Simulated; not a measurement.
# Tc of LaB6 (Pm-3m) from its phonons, part 3 of 3

Each step names its level of theory.

So far, log mean phonon energy ħω_log (meV): step 2 (coupling and resistivity: PseudoDojo files, PBE PseudoDojo norm-conserving) 27.9; step 3 (resistivity: finite displacements, PBE) 27.8.

## (4) Coupling and resistivity: r2SCAN at its own relaxed cell

The functional sets the lattice constant, the bands and the force constants.

This step: DFT r2SCAN, scalar-relativistic, plane waves, PAW; PAW set soft_1.

input.yaml

```yaml
crystal:
  lattice:
    - [4.1520413128, 0.0, 0.0]
    - [0.0, 4.1520413128, 0.0]
    - [0.0, 0.0, 4.1520413128]
  atoms:
    - { symbol: La, position: [0.0, 0.0, 0.0] }
    - { symbol: B, position: [0.1999767462, 0.5, 0.5] }
    - { symbol: B, position: [0.5, 0.1999767462, 0.5] }
    - { symbol: B, position: [0.8000232538, 0.5, 0.5] }
    - { symbol: B, position: [0.5, 0.8000232538, 0.5] }
    - { symbol: B, position: [0.5, 0.5, 0.1999767462] }
    - { symbol: B, position: [0.5, 0.5, 0.8000232538] }
kpoints:
  mp_grid: { grid: [6, 6, 6] }
hamiltonian:
  xc: r2scan
  pseudopotentials: { kind: paw, paw: { folder: soft_1 } }
scf:
  occupations: { method: methfessel_paxton, width: 0.2 }
output:
  eigenvalues: true
phonons:
  method: dfpt
  qmesh: [2, 2, 2]
  temperatures: { t_max: 1000, t_step: 50 }
  qpath:
    path:
      - [[0.0, 0.0, 0.0], [0.0, 0.5, 0.0], [0.5, 0.5, 0.0], [0.0, 0.0, 0.0], [0.5, 0.5, 0.5], [0.0, 0.5, 0.0]]
      - [[0.5, 0.5, 0.5], [0.5, 0.5, 0.0]]
    npoints: 10
  electrical_resistivity:
    mesh: [8, 8, 8]
    temperatures: [20.0, 50.0, 80.0, 100.0, 150.0, 200.0, 273.0, 300.0, 400.0, 500.0, 600.0, 800.0]
  superconductivity: { mesh: [8, 8, 8], eliashberg_equations: false }
```

The run is started by

```console
$ dft run input.yaml --threads 8 --pin off --max-ram 20480MiB --backend cpu --events-out ev --progress --plain --runs-dir out
```

Numbers of over 12 decimals in the logs are rounded to 6 here.

What it wrote:

```text
[...]
Crystal: 7 atoms, lattice volume = 71.579 Å³
Basis set: ecut = 500 eV, 1839 PW (Γ), exchange–correlation on 160×160×160 points (125 copies of the dense FFT grid, shifted against one another)
Bands: 22, of which v1, the nominal top of the filled ones, is band 15 counted from 1 (14 counted from 0)
Symmetry: 48 space group operations
k-points: 80 of 216 (irreducible under 2 space group operations, time reversal used)
[...]
SCF iter   1: F=—  HF=-7210.132952 eV  |F-HF|=—  |Δ(HF+E_count)|=         —  Δρ=6.88e-2  dr2=6.85e0  dr2_τ=1.22e0  ethr=3.10e-3  ⟨swp⟩=5.1  Hψ=8465  notcnv=0
[...]
SCF iter  11: F=-7208.585601 eV  HF=-7208.585601 eV  |F-HF|=6.37e-12  |Δ(HF+E_count)|=  4.82e-11  S|Δr|=    0.00e0  Δρ=1.98e-8  dr2=1.82e-13  dr2_τ=8.00e-15  ethr=1.00e-12  ⟨swp⟩=13.1  Hψ=10949  notcnv=0
SCF 1 converged in 11 iterations: F = -7208.585601 eV  dr2 = 1.82e-13
[...]
DFPT response loops at Γ: preconditioner auto → Kerker (q_TF=auto, 2.347 Å⁻¹) (partly filled bands, converged f_vac=0.000); β = 1.00, the filter's whole step (`scf.mixing.beta` (0.50) is not read by the response loops under this deck's `scf.mixing.preconditioner`; to damp them name `kerker` or `kerker_dos`, under which they read `scf.mixing.beta`, and type it under 1.00, their step now; both keys bind the ground state too); Broyden in place of MSR1
[...]
k-points: 20 of 216
SCF iter   1: F=—  HF=-7210.132905 eV  |F-HF|=—  |Δ(HF+E_count)|=         —  Δρ=6.88e-2  dr2=6.85e0  dr2_τ=1.22e0  ethr=3.10e-3  ⟨swp⟩=5.2  Hψ=2119  notcnv=0
[...]
SCF iter  11: F=-7208.585601 eV  HF=-7208.585601 eV  |F-HF|=2.73e-12  |Δ(HF+E_count)|=  8.37e-11  S|Δr|=    0.00e0  Δρ=2.07e-8  dr2=1.65e-13  dr2_τ=5.30e-15  ethr=1.00e-12  ⟨swp⟩=2.6  Hψ=824  notcnv=0
SCF 2 converged in 11 iterations: F = -7208.585601 eV  dr2 = 1.65e-13
[...]
SCF converged after 11 iterations
[...]
Free energy (F): -7208.585601 eV
[...]
Internal energy: -7208.582767 eV  (E = F + TS)
E sigma→0 (E₀):  -7208.584893 eV
Entropy (-TS):   -0.002834 eV (-0.405 meV/atom)
Fermi energy:    12.338624 eV
[...]
--- Band table (eV; the first three rows and the last of 80) ---
  k-point 0: bands = [... 11 lower, 10.2768, 10.2768, 10.2768, 12.5154, 12.5154, 12.5154, 13.9084, 13.9084, ... 3 higher]
  k-point 1: bands = [... 11 lower, 9.5930, 9.5930, 10.3667, 11.4473, 13.2698, 13.2698, 13.9920, 14.3418, ... 3 higher]
  k-point 2: bands = [... 11 lower, 8.8227, 8.8227, 10.2284, 10.5655, 13.8685, 13.8685, 13.9923, 14.4747, ... 3 higher]
  k-point 79: bands = [... 11 lower, 9.7185, 9.7185, 9.7185, 13.8921, 14.2127, 14.2127, 14.2127, 14.2385, ... 3 higher]
--- Phonons (Γ-DFPT): 3 representative perturbations + reference, on 80 of 216 k-points (Σ response iterations 25) ---
  k mesh reduced under 2 symmetry operations, with k and −k counted as one. Each operation leaves every solved perturbation unchanged. A smaller set is not considered because the functional reads the kinetic-energy density
  ASR residual: 9.103e-5 → 0.000e0 eV/Å²; symmetrization residual: 2.712e-7 eV/Å²
  ASR residual per site (eV/Å²): 7.25e-5 9.10e-5 9.10e-5 9.10e-5 9.10e-5 9.10e-5 9.10e-5
[...]
--- Phonons (arbitrary-q DFPT): 4 irreducible q on the 2×2×2 mesh ---
[...]
interpolated dispersion: 62 rows × 21 modes
[...]
--- Electrical resistivity: potentials and phonons of a 2×2×2 supercell ---
[...]
at the Fermi level of each mesh (of a tensor a third of its trace):
[...]
8×8×8                     0.4380              4.4777    0.2360    0.2624          30.168
          4×4×4                     0.9353              3.8169    0.5191    0.5629          30.088
  resistivity on the deck's mesh, µΩ·cm:
[...]
20.00     7.1097e-3              no     7.1097e-3     7.1097e-3     7.1097e-3       1.7912e-2         7.2223e-3
     50.00     5.7750e-1              no     5.7750e-1     5.7750e-1     5.7750e-1       7.3426e-1         5.6949e-1
     80.00      1.6707e0              no      1.6707e0      1.6707e0      1.6707e0        1.8361e0          1.6195e0
    100.00      2.4299e0              no      2.4299e0      2.4299e0      2.4299e0        2.6111e0          2.3475e0
    150.00      4.5117e0              no      4.5117e0      4.5117e0      4.5117e0        4.8163e0          4.3467e0
    200.00      7.0281e0              no      7.0281e0      7.0281e0      7.0281e0        7.5074e0          6.7701e0
    273.00      1.1371e1              no      1.1371e1      1.1371e1      1.1371e1        1.2040e1          1.0968e1
    300.00      1.3097e1              no      1.3097e1      1.3097e1      1.3097e1        1.3802e1          1.2640e1
    400.00      1.9632e1              no      1.9632e1      1.9632e1      1.9632e1        2.0362e1          1.8965e1
    500.00      2.5977e1              no      2.5977e1      2.5977e1      2.5977e1        2.6681e1          2.5092e1
    600.00      3.1909e1              no      3.1909e1      3.1909e1      3.1909e1        3.2640e1          3.0795e1
    800.00      4.2596e1              no      4.2596e1      4.2596e1      4.2596e1        4.3577e1          4.1011e1
[...]
vibrations of 8 cells: unjudged by the run; compare a larger repeat
[...]
--- Superconductivity: potentials and phonons of a 2×2×2 supercell ---
[...]
mesh         λ    ħω_log (meV)  μ* declared at (meV)
          8×8×8    0.2360          30.168               61.040
          4×4×4    0.5191          30.088               59.957
  λ by the species' shares of the modes' patterns: La 0.1250, B 0.1110
[...]
0.08      0.039         0.040             -             -             -             -              -
      0.10      0.007         0.007             -             -             -             -              -
      0.12      0.001         0.001             -             -             -             -              -
      0.13      0.000         0.000             -             -             -             -              -
      0.14      0.000         0.000             -             -             -             -              -
      0.16      0.000         0.000             -             -             -             -              -
      0.20      0.000         0.000             -             -             -             -              -
[...]
vibrations of 8 cells: unjudged by the run; compare a larger repeat
[...]
```

Elapsed: 6.6 min, on 8 threads of Arm Neoverse V2, shared host; peak memory 8.2 GiB.

This step gave:

| Property | Result |
| --- | --- |
| volume per atom | 10.23 Å³/atom |
| zero point energy | 0.7852 eV/cell |
| highest frequency, solved or plainly interpolated | 1256 cm⁻¹ |
| Debye temperature (second moment) | 1270 K |
| resistivity at 300 K | 13.1 μΩ cm |
| coupling constant λ | 0.236 |
| density of states at the Fermi level | 0.438 states/eV a spin and cell |
| log mean phonon energy ħω_log | 30.17 meV |
| transport coupling constant λ_tr | 0.2624, 0.2624, 0.2624 (xx, yy, zz) |
| Drude plasma energy | 4.478, 4.478, 4.478 eV (xx, yy, zz) |
| resistivity times mean free path | 22.61, 22.61, 22.61 × 10⁻¹⁶ Ω m² (xx, yy, zz) |
| second-moment phonon energy ħω₂ | 61.04 meV |

An empty cell: under 1 mK by a formula, or no transition down to the floor of the Eliashberg search. Transition temperatures:

| μ* | McMillan Tc (K) | Allen–Dynes Tc (K) |
| --- | --- | --- |
| 0.08 | 0.0394 | 0.0398 |
| 0.1 | 0.00733 | 0.00739 |
| 0.12 | - | - |
| 0.13 | - | - |
| 0.14 | - | - |
| 0.16 | - | - |
| 0.2 | - | - |

The Eliashberg function α²F has structure finer than the step of the table below, so its rows give means over 5 meV, whole bins alone (the curve runs from 0.622 to 159 meV). Peaks (meV: height): α²F 13.1: 0.443, 87.7: 1.17; α²F tr 13.1: 0.546, 71.5: 0.149, 87.7: 0.985, 139.9: 0.158.

Table of Eliashberg function α²F by phonon energy; means over each step:

| phonon energy (meV) | α²F | α²F tr |
| --- | --- | --- |
| 5 | 2.1e-4 | 1.0e-4 |
| 10 | 0.0512 | 0.0556 |
| 15 | 0.113 | 0.141 |
| 20 | 0 | 0 |
| 25 | 7.5e-4 | 4.0e-4 |
| 30 | 0.00427 | 0.00227 |
| 35 | 0.00866 | 0.00675 |
| 40 | 0.0163 | 0.0191 |
| 45 | 0.00873 | 0.0100 |
| 50 | 0.0130 | 0.0149 |
| 55 | 0.0226 | 0.0255 |
| 60 | 0.0241 | 0.0227 |
| 65 | 0.0449 | 0.0501 |
| 70 | 0.0773 | 0.105 |
| 75 | 0.0316 | 0.0434 |
| 80 | 1.6e-5 | 2.3e-5 |
| 85 | 0.254 | 0.247 |
| 90 | 0.191 | 0.163 |
| 95 | 0.00115 | 0.00107 |
| 100 | 0.00575 | 0.00427 |
| 105 | 0.00490 | 0.00401 |
| 110 | 0.00861 | 0.00775 |
| 115 | 0.00251 | 0.00425 |
| 120 | 2.6e-4 | 5.6e-4 |
| 125 | 0 | 0 |
| 130 | 0 | 0 |
| 135 | 0.0118 | 0.0107 |
| 140 | 0.0903 | 0.101 |
| 145 | 0.0373 | 0.0382 |
| 150 | 0.0415 | 0.0416 |
| 155 | 0.0167 | 0.0117 |

The Eliashberg function α²F has structure finer than the step of the table below, so its rows give means over 5 meV, whole bins alone (the curve runs from 0.622 to 159 meV). Peaks (meV: height): α²F 13.1: 0.443, 87.7: 1.17; La 13.1: 0.440; B 87.7: 1.17.

Table of Eliashberg function α²F by phonon energy; means over each step:

| phonon energy (meV) | α²F | La | B |
| --- | --- | --- | --- |
| 5 | 2.1e-4 | 1.3e-4 | 2.6e-5 |
| 10 | 0.0512 | 0.0505 | 7.8e-4 |
| 15 | 0.113 | 0.112 | 6.3e-4 |
| 20 | 0 | 0 | 0 |
| 25 | 7.5e-4 | 1.1e-4 | 6.4e-4 |
| 30 | 0.00427 | 2.7e-4 | 0.00400 |
| 35 | 0.00866 | 2.0e-4 | 0.00847 |
| 40 | 0.0163 | 1.0e-4 | 0.0162 |
| 45 | 0.00873 | 2.1e-5 | 0.00868 |
| 50 | 0.0130 | 0 | 0.0130 |
| 55 | 0.0226 | 0 | 0.0226 |
| 60 | 0.0241 | 0 | 0.0241 |
| 65 | 0.0449 | 0 | 0.0449 |
| 70 | 0.0773 | 0 | 0.0773 |
| 75 | 0.0316 | 0 | 0.0316 |
| 80 | 1.6e-5 | 0 | 1.6e-5 |
| 85 | 0.254 | 2.1e-5 | 0.254 |
| 90 | 0.191 | 2.9e-5 | 0.191 |
| 95 | 0.00115 | 0 | 0.00115 |
| 100 | 0.00575 | 0 | 0.00575 |
| 105 | 0.00490 | 0 | 0.00490 |
| 110 | 0.00861 | 0 | 0.00861 |
| 115 | 0.00251 | 0 | 0.00251 |
| 120 | 2.6e-4 | 0 | 2.6e-4 |
| 125 | 0 | 0 | 0 |
| 130 | 0 | 0 | 0 |
| 135 | 0.0118 | 0 | 0.0118 |
| 140 | 0.0903 | 0 | 0.0903 |
| 145 | 0.0373 | 0 | 0.0373 |
| 150 | 0.0415 | 0 | 0.0415 |
| 155 | 0.0167 | 0 | 0.0167 |

## (5) Results

```
meshes                        : q 2×2×2, k 6×6×6, scattering 8×8×8
coupling constant λ           : 0.236
log mean phonon energy ħω_log : 30.2 meV
Allen–Dynes Tc at μ* = 0.1    : 0.00739 K
```

What this shows: In the last run (r2SCAN, q 2×2×2, k 6×6×6, scattering 8×8×8), with λ = 0.24 and ħω_log = 30.2 meV, Tc at μ* = 0.13 is under 1 mK by the formulas. In that run Allen and Dynes's formula gives no transition above 0.05 K at μ* = 0.10 or more. By the run's own test λ is not converged in the fine mesh: it moves by 120 % between the two finest. The run's transport test calls it not converged in the mesh; ρ(300 K) moves by 163 % in the component that moves most. These meshes are coarse. Over the runs, λ takes the values 0.232, 0.234 and 0.236, in the order shown. μ* is a typed number, phonons are harmonic, and spin fluctuations are left out; with λ this near or under μ*(1 + 0.62 λ), the formulas give Tc only to its order of magnitude, or none.

[Logs are printed without paths, hosts, clocks, repeated set-up lines and the standing remarks that a program may print on its own settings, such as how far it seeks lower states.]

[Hosts, paths, dates, database ids (printed as entryN), source tags and the programs' standing remarks are cut or masked in the printed files.]
